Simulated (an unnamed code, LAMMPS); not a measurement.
# Localised basis functions on ionic liquid Pyr13+ FSI- at 400 K (144 atoms)

Aim: test how closely localised support functions follow the reference on ionic liquid Pyr13+ FSI- at 400 K (144 atoms), and at what cost. A setting counts as converged where the r.m.s. difference of forces stays under 1 % of the r.m.s. force.

Method: Kohn-Sham DFT, PBE+D4, PAW (set soft_2), plane waves, in the unnamed code.

### 1. The structure

The cell holds 144 atoms: 32 C, 8 N, 72 H, 8 S, 16 O and 8 F. Its edges and angles: a = 11.551 Å, b = 11.551 Å, c = 11.551 Å, α = 90.0°, β = 90.0°, γ = 90.0°. 4 Pyr13+, 4 FSI- placed at random, at 1.33 g/cm³; overlaps pushed apart, then 10 ps at 700 K with MMFF94 bonds, angles, torsions, charges and radii (Halgren, J. Comput. Chem. 17, 490 (1996)) in harmonic and 12-6 forms; charges of ions scaled by 0.8. Snapshot after 30 ps at 400 K and fixed volume.

Before any run, some limits are plain. The network of contacts between molecules at the start is that of the classical potential that made the cell, and needn't be the one that DFT or experiment would give. The density was typed from a rule of thumb and may lie off the real one at this temperature. The Brillouin zone is sampled at Γ only, in a cell whose shortest periodic width is 12 Å.

### 2. How the cell was made

A classical potential supplies the starting structure, since it reaches far longer times than DFT.

This step: classical MD, MMFF94 bonds, angles, torsions, charges and radii (Halgren, J. Comput. Chem. 17, 490 (1996)) in harmonic and 12-6 forms; charges of ions scaled by 0.8 (LAMMPS 22 Jul 2025 - Update 4).

The input, in.lmp:

```
# ionic liquid Pyr13+ FSI-
units real
atom_style full
boundary p p p
bond_style harmonic
angle_style harmonic
dihedral_style opls
improper_style harmonic
special_bonds lj 0 0 0.5 coul 0 0 0.75
read_data data.lmp
neigh_modify delay 0 every 1 check yes one 4000
comm_modify cutoff 12.0
timestep 0.5
thermo_style custom step time temp pe press density
thermo_modify norm yes
# push overlapping molecules apart
pair_style soft 2.6
pair_coeff * * 0.0
variable a equal ramp(1,60)
fix ad all adapt 1 pair soft a * * v_a
velocity all create 700 332404 mom yes dist gaussian
fix lim all nve/limit 0.03
fix lan all langevin 700 700 50 332405 zero yes
thermo 1000
run 3000 post no
unfix ad
pair_style lj/cut/coul/long 9.0
pair_modify mix arithmetic tail yes
pair_coeff 1 1 0.0678 3.3680   # C
pair_coeff 2 2 0.0721 3.3270   # N
pair_coeff 3 3 0.0216 2.5400   # H
pair_coeff 4 4 0.0721 3.5530   # N
pair_coeff 5 5 0.2681 3.4180   # S
pair_coeff 6 6 0.0763 3.0960   # O
# [... 19 lines left out ...]
compute msd all msd com yes
thermo 7500
fix md all nvt temp 400 400 100
run 30000 post no
print "== T400: mean square displacement over the hold $(c_msd[4]:%.2f) A^2"
unfix md
uncompute msd
write_dump all custom T400.dump id type xs ys zs modify sort id
```

Started as:

```console
> lmp -in in.lmp -log none -nocite
```

Numbers of over 12 decimals in the logs are rounded to 6 here.

The program printed:

```text
LAMMPS (22 Jul 2025 - Update 4)
Reading data file ...
  orthogonal box = (0 0 0) to (11.55084 11.55084 11.55084)
  144 atoms
  orthogonal box = (0 0 0) to (11.55084 11.55084 11.55084)
  140 bonds
  268 angles
  348 dihedrals
   Step          Time           Temp          PotEng         Press         Density
         0   0              700            0.67494828    -11813.142      1.3289991
      1000   500            616.19918      2.6299577      29280.809      1.3289991
      2000   1000           623.2302       2.8040374      40024.246      1.3289991
      3000   1500           615.69377      2.8811504      32251.312      1.3289991
3000 steps with 144 atoms
PPPM initialization ...
  G vector (1/distance) = 0.28347469
  grid = 6 6 6
  estimated relative force accuracy = 4.5578169e-05
   Step          Time           Temp          PotEng         Press         Density
[... 14 lines left out ...]
      2000   1000           536.30548     -0.74481147     2321.6613      1.3289991
2000 steps with 144 atoms
   Step          Time           Temp          PotEng         Press         Density
      2000   1000           536.30548     -0.74481147     2321.6613      1.3289991
[... 5 lines left out ...]
10000 steps with 144 atoms
   Step          Time           Temp          PotEng         Press         Density
[... 4 lines left out ...]
5000 steps with 144 atoms
   Step          Time           Temp          PotEng         Press         Density
[... 2 lines left out ...]
     30000   29000          454.02106     -1.4001528     -9218.1754      1.3289991
     37500   36500          408.76272     -1.3826133      2926.0947      1.3289991
     45000   44000          408.18469     -1.4878477     -228.56028      1.3289991
     47000   46000          387.00101     -1.5362043     -1094.4012      1.3289991
30000 steps with 144 atoms
== T400: mean square displacement over the hold 5.83 A^2
```

The input also reads data.lmp (atoms, bonds and types; not printed here).

### 3. Plane-wave single point

The first run uses the default basis; a harder plane-wave run follows as the reference for the support functions.

The input, input.yaml:

```yaml
crystal:
  lattice:
    - [11.55084, 0.0, 0.0]
    - [0.0, 11.55084, 0.0]
    - [0.0, 0.0, 11.55084]
  atoms:
    - { symbol: C, position: [0.9638, 0.12988, 0.87074] }
    - { symbol: C, position: [0.94866, 0.25682, 0.87627] }
    - { symbol: C, position: [0.97294, 0.32737, 0.76733] }
    - { symbol: "N", position: [0.9936, 0.45339, 0.79619] }
    - { symbol: C, position: [0.10249, 0.46989, 0.87146] }
    - { symbol: C, position: [0.89474, 0.50822, 0.8628] }
    - { symbol: C, position: [0.87568, 0.61175, 0.79401] }
    - { symbol: C, position: [0.90146, 0.58199, 0.67179] }
    - { symbol: C, position: [0.00525, 0.51744, 0.68789] }
    - { symbol: H, position: [0.89392, 0.0823, 0.8262] }
    - { symbol: H, position: [0.94908, 0.09279, 0.95535] }
    - { symbol: H, position: [0.05489, 0.10271, 0.84849] }
    - { symbol: H, position: [0.86174, 0.27505, 0.90057] }
    - { symbol: H, position: [0.00293, 0.28218, 0.94786] }
    - { symbol: H, position: [0.05106, 0.30219, 0.72714] }
    - { symbol: H, position: [0.90707, 0.32015, 0.69854] }
    - { symbol: H, position: [0.08628, 0.45048, 0.96088] }
    - { symbol: H, position: [0.12971, 0.56146, 0.87105] }
    - { symbol: H, position: [0.17595, 0.42508, 0.83589] }
    - { symbol: H, position: [0.81338, 0.46077, 0.8431] }
    - { symbol: H, position: [0.91468, 0.52173, 0.95866] }
    - { symbol: H, position: [0.94608, 0.66907, 0.82379] }
    - { symbol: H, position: [0.79625, 0.66101, 0.807] }
    - { symbol: H, position: [0.92124, 0.65527, 0.61409] }
    - { symbol: H, position: [0.83144, 0.5262, 0.63638] }
    - { symbol: H, position: [0.07696, 0.57864, 0.69779] }
    - { symbol: H, position: [0.02494, 0.457, 0.62166] }
    - { symbol: C, position: [0.68315, 0.79177, 0.61703] }
    - { symbol: C, position: [0.59091, 0.88146, 0.59561] }
    - { symbol: C, position: [0.4822, 0.81562, 0.58509] }
    - { symbol: "N", position: [0.376, 0.89488, 0.59201] }
    - { symbol: C, position: [0.37348, 0.99083, 0.50285] }
    [... 106 atom lines left out ...]
    - { symbol: O, position: [0.26953, 0.62537, 0.35774] }
    - { symbol: F, position: [0.16554, 0.54836, 0.51689] }
    - { symbol: S, position: [0.26788, 0.32242, 0.50743] }
    - { symbol: O, position: [0.20852, 0.23055, 0.44449] }
    - { symbol: O, position: [0.22645, 0.34722, 0.62265] }
    - { symbol: F, position: [0.3845, 0.25155, 0.54704] }
kpoints:
  mp_grid: { grid: [1, 1, 1] }
hamiltonian:
  xc: pbe
  dispersion: d4
scf:
  occupations: { method: fixed }
output:
  forces: true
  stress: true
  populations: true
  dos:
    method: { smearing: { sigma: 0.08 } }
    de: 0.1
    projected: { site_lists: { C: [C], F: [F], H: [H], "N": ["N"], O: [O] } }
  eigenvalues: true
  write_density: true
  write_potential: true
  volumetric_format: npy
  elf: true
```

Started as:

```console
> dft run input.yaml --threads 8 --pin off --max-ram 15872MiB --backend cpu --events-out ev --progress --plain --runs-dir out
```

The program printed:

```text
Engine: dft, x86_64-unknown-linux-gnu
Pseudopotentials: kind: paw
Pseudopotential: C, paw, valence charge 4, recommended cutoff 420 eV (normal), C.paw
Pseudopotential: N, paw, valence charge 5, recommended cutoff 420 eV (normal), N.paw
Pseudopotential: H, paw, valence charge 1, recommended cutoff 420 eV (normal), H.paw
Pseudopotential: S, paw, valence charge 6, recommended cutoff 420 eV (normal), S.paw
Pseudopotential: O, paw, valence charge 6, recommended cutoff 420 eV (normal), O.paw
Pseudopotential: F, paw, valence charge 7, recommended cutoff 420 eV (normal), F.paw
[... 5 lines on functional and potentials left out ...]
Crystal: 144 atoms, lattice volume = 1541.135 Å³
Basis set: ecut = 420 eV, 30095 PW (Γ), exchange–correlation on 160×160×160 points (8 copies of the dense FFT grid, shifted against one another)
Bands: 364, of which v1, the nominal top of the filled ones, is band 220 counted from 1 (219 counted from 0)
Symmetry: 1 space group operations
Space group: P1 (ITA 1), of the structure as read, at distance tolerance 1.2e-4 Å
k-points: 1
[... 13 lines on functional and potentials left out ...]
Initial density: superposition of atomic densities (neutral atoms: chi_scale 0, normalization atom), corrected by the library's trained network
Initial wavefunctions: pseudopotential atomic-orbital guess
Functional: x = pbe(κ = 0.804, μ = 0.219515), c = pbe(β = 0.066725)
SCF iter   1: F=—  HF=-35004.576168 eV  |F-HF|=—  |Δ(HF+E_count)|=         —  Δρ=4.78e-3  dr2=4.03e-1  ethr=1.77e-3  ⟨swp⟩=5.0  Hψ=1378  notcnv=0  defer=141
preconditioner: auto → Resta (q_TF=auto, 2.214 Å⁻¹)  ε∞=2.5  [insulator: Δε(μ)=4.783 eV  Ē_g=15.921 eV  n_scr=256 (ndim 8)  ℏωp=19.5 eV  f_vac=0.257  ε∞_Penn≈2.5]
SCF iter   2: F=—  HF=-35004.462506 eV  |F-HF|=—  |Δ(HF+E_count)|=   1.14e-1  Δρ=2.42e-3  dr2=9.25e-2  ethr=9.15e-5  ⟨swp⟩=2.0  Hψ=612  notcnv=0  defer=142
SCF iter   3: F=—  HF=-35004.479113 eV  |F-HF|=—  |Δ(HF+E_count)|=   1.66e-2  Δρ=1.27e-3  dr2=2.87e-2  ethr=2.10e-5  ⟨swp⟩=3.0  Hψ=442  notcnv=0  defer=142
SCF iter   4: F=—  HF=-35004.476090 eV  |F-HF|=—  |Δ(HF+E_count)|=   3.02e-3  Δρ=4.12e-4  dr2=3.33e-3  ethr=6.51e-6  ⟨swp⟩=3.0  Hψ=442  notcnv=0  defer=142
SCF iter   5: F=—  HF=-35004.475800 eV  |F-HF|=—  |Δ(HF+E_count)|=   2.89e-4  Δρ=2.28e-4  dr2=8.73e-4  ethr=7.57e-7  ⟨swp⟩=2.0  Hψ=440  notcnv=0  defer=142
SCF iter   6: F=—  HF=-35004.475666 eV  |F-HF|=—  |Δ(HF+E_count)|=   1.34e-4  Δρ=8.15e-5  dr2=1.12e-4  ethr=1.98e-7  ⟨swp⟩=2.0  Hψ=440  notcnv=0  defer=141
SCF iter   7: F=—  HF=-35004.475650 eV  |F-HF|=—  |Δ(HF+E_count)|=   1.65e-5  Δρ=2.99e-5  dr2=1.28e-5  ethr=2.55e-8  ⟨swp⟩=2.0  Hψ=438  notcnv=0  defer=138
SCF iter   8: F=—  HF=-35004.475658 eV  |F-HF|=—  |Δ(HF+E_count)|=   8.79e-6  Δρ=1.65e-5  dr2=3.40e-6  ethr=2.90e-9  ⟨swp⟩=2.0  Hψ=583  notcnv=0  defer=138
SCF iter   9: F=—  HF=-35004.475658 eV  |F-HF|=—  |Δ(HF+E_count)|=   9.57e-8  Δρ=4.40e-6  dr2=2.96e-7  ethr=7.72e-10  ⟨swp⟩=2.0  Hψ=441  notcnv=0  defer=138
SCF iter  10: F=-35004.475658 eV  HF=-35004.475658 eV  |F-HF|=5.78e-8  |Δ(HF+E_count)|=   7.02e-8  Δρ=2.48e-6  dr2=8.54e-8  ethr=2.27e-11  ⟨swp⟩=21.0  Hψ=3560  notcnv=0
SCF 1 converged in 10 iterations: F = -35004.475658 eV  dr2 = 8.54e-8
  greatest PAW one-centre occupation: 0.936 electrons in one spin orbital (limit 2), on the F atom at site 134 (counted from 0), in its partial waves of l = 0
WARN: The input density's exchange-correlation potential varies sharply where the density is thin. Do not read a vacuum level from v_tot or v_xc, or from such a field of the output density. On a cell that repeats whose density bears no net charge and no dipole along the vacuum's axis use v_es (v_loc + v_h of the components); [...]
SCF converged after 10 iterations
Free energy (F): -35004.475658 eV
Harris-Foulkes:  -35004.475658 eV  (|F-HF|=5.78e-8)
Internal energy: -35004.475658 eV  (E = F + TS)
E sigma→0 (E₀):  -35004.475658 eV
Fermi energy:    -0.307951 eV
--- Per-component energies (eV) ---
  E_band       = -3531.106312
  E_kinetic    = 10415.185583
  E_local      = -36972.876047  (includes V_loc(G=0)·N_el)
  E_nonlocal   = 2923.071038
  E_hartree    = 14039.418903
  E_xc         = -5279.678468
  E_vxc        = -6398.825682  (∫ρ·V_xc dr)
  E_paw        = -13184.468609  (= ΣΔE_a)
  E_vpaw       = -1576.447199  (= ΣTr[D̂ρ^β])
  E_aug_tail   = -0.043147  (compensation charges beyond the density's cutoff)
  E_ewald      = -6936.823217
  E_disp       = -8.261695  (pairwise vdW)
  E_smearing   = -0.000000  (= −TS)
  E_closure    = -0.000000  (closes the sum)
  Σ components = -35004.475658   (vs F -35004.475658, Δ=0.00e0)
--- Forces (eV/Å), atoms counted from 1 ---
  atom   1  C      0.42721383    -1.80329122    -0.34061288
  atom   2  C     -0.03288891     0.60786706    -0.50536989
  atom   3  C     -0.12307071    -0.22222981     0.85149899
  atom   4  N      0.91607524    -0.96522176     2.25787397
  atom   5  C      0.03436228     0.84142023    -0.61187272
  atom   6  C     -1.71334650    -1.31296338     0.59099538
  atom   7  C      0.56965242     3.83474241     0.67614596
  atom   8  C     -2.42678524     0.52238464    -1.26952994
  atom   9  C      2.48716481    -0.18208615    -0.44505829
  atom  10  H      0.54742378     0.28796329    -0.80841235
  atom  11  H      0.24672238     0.05645123     0.88265861
  atom  12  H     -0.99590499     0.12051074    -0.20406176
  atom  13  H     -1.17241781     0.25716707     0.46091708
  atom  14  H      0.44487556     0.68111912     0.22467527
[...]
atom 143  O     -1.06379384     0.56860264    -0.20386607
  atom 144  F      0.28408072     0.56183388    -0.66430729
  max |Σ_I F_I| component: 1.50e-4 eV/Å
--- Stress (GPa, compression-positive) ---
        2.080680       0.466243      -0.555040
        0.466243       1.817917      -0.478784
       -0.555040      -0.478784       2.902844
  P = ⅓ Tr σ = 2.2671 GPa (22.671 kbar)
--- Band table (eV) ---
  k-point 0: bands = ["-26.1950", "-25.8477", "-25.6682", "-25.5237", [... 348 levels ...], "11.1248", "11.1619", "11.2510", "11.3092", "11.3188", "11.3397", "11.3799", "11.4734", "11.4856", "11.5420", "11.5925", "11.6384"]
--- Löwdin populations: 144 sites ---
  site symbol       q [e]
     0      C      4.4428
     1      C      4.2836
     2      C      4.1798
[...]
143      F      7.4307
  spilling = 0.016657 (of n_electrons = 440.000000)
```

Elapsed: 5.4 s, on 8 threads of AMD EPYC 9R45, shared host; peak memory 2.1 GiB; 39 s of CPU time.

In the SCF lines HF is the Harris–Foulkes energy and dr2 the Hartree energy of the density residual, in eV; the loop may stop once dr2 is under the threshold and the program's other checks hold. Hψ counts applications of the Hamiltonian.

The program notes that the exchange-correlation potential is rough where the density is thin.

Read from the output:

```yaml
free_energy: -35004.4757 eV
free_energy_per_atom: -243.0866 eV/atom
scf_cycles: 10
pressure: 2.267 GPa
r_m_s_force_component: 1.051 eV/Å
longest_force: 5.613 eV/Å
fermi_energy: -0.308 eV
spacing_of_highest_filled_and_lowest_empty_level: 4.802 eV
spilling_of_the_projection: 0.01666
```

The r.m.s. force component of 1.1 eV/Å and the pressure of 2.3 GPa set the scale for the differences below.

### 4. Plane waves at 750 eV (750 eV)

A harder cutoff gives the support functions a reference with less basis error.

input.yaml, the sections that differ from step 3:

```yaml
output:
  forces: true
  eigenvalues: true
basis:
  ecutwfc: "750 eV"
# crystal, kpoints, hamiltonian, scf: as in step 3
```

The program printed:

```text
[...]
Crystal: 144 atoms, lattice volume = 1541.135 Å³
Basis set: ecut = 750 eV, 71999 PW (Γ), exchange–correlation on 216×216×216 points (8 copies of the dense FFT grid, shifted against one another)
Bands: 364, of which v1, the nominal top of the filled ones, is band 220 counted from 1 (219 counted from 0)
Symmetry: 1 space group operations
[...]
k-points: 1
[...]
SCF iter   1: F=—  HF=-35005.116558 eV  |F-HF|=—  |Δ(HF+E_count)|=         —  Δρ=4.93e-3  dr2=4.06e-1  ethr=1.77e-3  ⟨swp⟩=5.0  Hψ=1394  notcnv=0  defer=141
[...]
SCF iter   3: F=—  HF=-35005.018178 eV  |F-HF|=—  |Δ(HF+E_count)|=   1.65e-2  Δρ=1.29e-3  dr2=2.87e-2  ethr=2.09e-5  ⟨swp⟩=3.0  Hψ=442  notcnv=0  defer=33
automatic band count: iteration 3 solves 255 bands in place of 364: the levels show a gap, and the empty bands left out lie too high to hold charge; the band table lists the bands solved (type scf.n_extra_bands for more)
SCF iter   4: F=—  HF=-35005.014917 eV  |F-HF|=—  |Δ(HF+E_count)|=   3.26e-3  Δρ=4.14e-4  dr2=3.33e-3  ethr=6.51e-6  ⟨swp⟩=3.0  Hψ=442  notcnv=0  defer=33
SCF iter   5: F=—  HF=-35005.014615 eV  |F-HF|=—  |Δ(HF+E_count)|=   3.03e-4  Δρ=2.12e-4  dr2=7.73e-4  ethr=7.57e-7  ⟨swp⟩=2.0  Hψ=440  notcnv=0  defer=33
[...]
SCF iter   9: F=—  HF=-35005.016561 eV  |F-HF|=—  |Δ(HF+E_count)|=   1.23e-7  Δρ=4.03e-6  dr2=2.53e-7  ethr=7.05e-10  ⟨swp⟩=2.0  Hψ=441  notcnv=0  defer=29
SCF iter  10: F=-35005.016561 eV  HF=-35005.016561 eV  |F-HF|=4.19e-8  |Δ(HF+E_count)|=   4.87e-8  Δρ=2.13e-6  dr2=6.37e-8  ethr=2.27e-11  ⟨swp⟩=15.0  Hψ=1297  notcnv=0
SCF 1 converged in 10 iterations: F = -35005.016561 eV  dr2 = 6.37e-8
[...]
SCF converged after 10 iterations
Free energy (F): -35005.016561 eV
[...]
Internal energy: -35005.016561 eV  (E = F + TS)
E sigma→0 (E₀):  -35005.016561 eV
Fermi energy:    -0.308095 eV
[...]
Σ components = -35005.016561   (vs F -35005.016561, Δ=0.00e0)
--- Forces (eV/Å), atoms counted from 1 ---
  atom   1  C      0.42739141    -1.81445863    -0.33837635
  atom   2  C     -0.03668425     0.61328509    -0.49476469
  atom   3  C     -0.12122032    -0.22503940     0.83937395
  atom   4  N      0.91643248    -0.96647110     2.25759964
[...]
atom 144  F      0.28355538     0.56166443    -0.66428345
  max |Σ_I F_I| component: 1.50e-4 eV/Å
--- Band table (eV) ---
[...]
```

Elapsed: 6.2 s, on 8 threads; peak memory 4.2 GiB.

Forces differ from the reference by 5.0 meV/Å r.m.s., 0.47 % of their size, within a tolerance of 1 %; the energy by -3.8 meV/atom.

[end of part 1 of 3]

[Logs are printed without paths, hosts, clocks, repeated set-up lines and the standing remarks that a program may print on its own settings, such as how far it seeks lower states.]

[Hosts, paths, dates, database ids (printed as entryN), source tags and the programs' standing remarks are cut or masked in the printed files.]

[The MMFF94 radii named for the starting cell were scaled by 0.96; in molecules described by MMFF94, hydrogen bound to N, O or S took a small fixed 12-6 site in their place.]
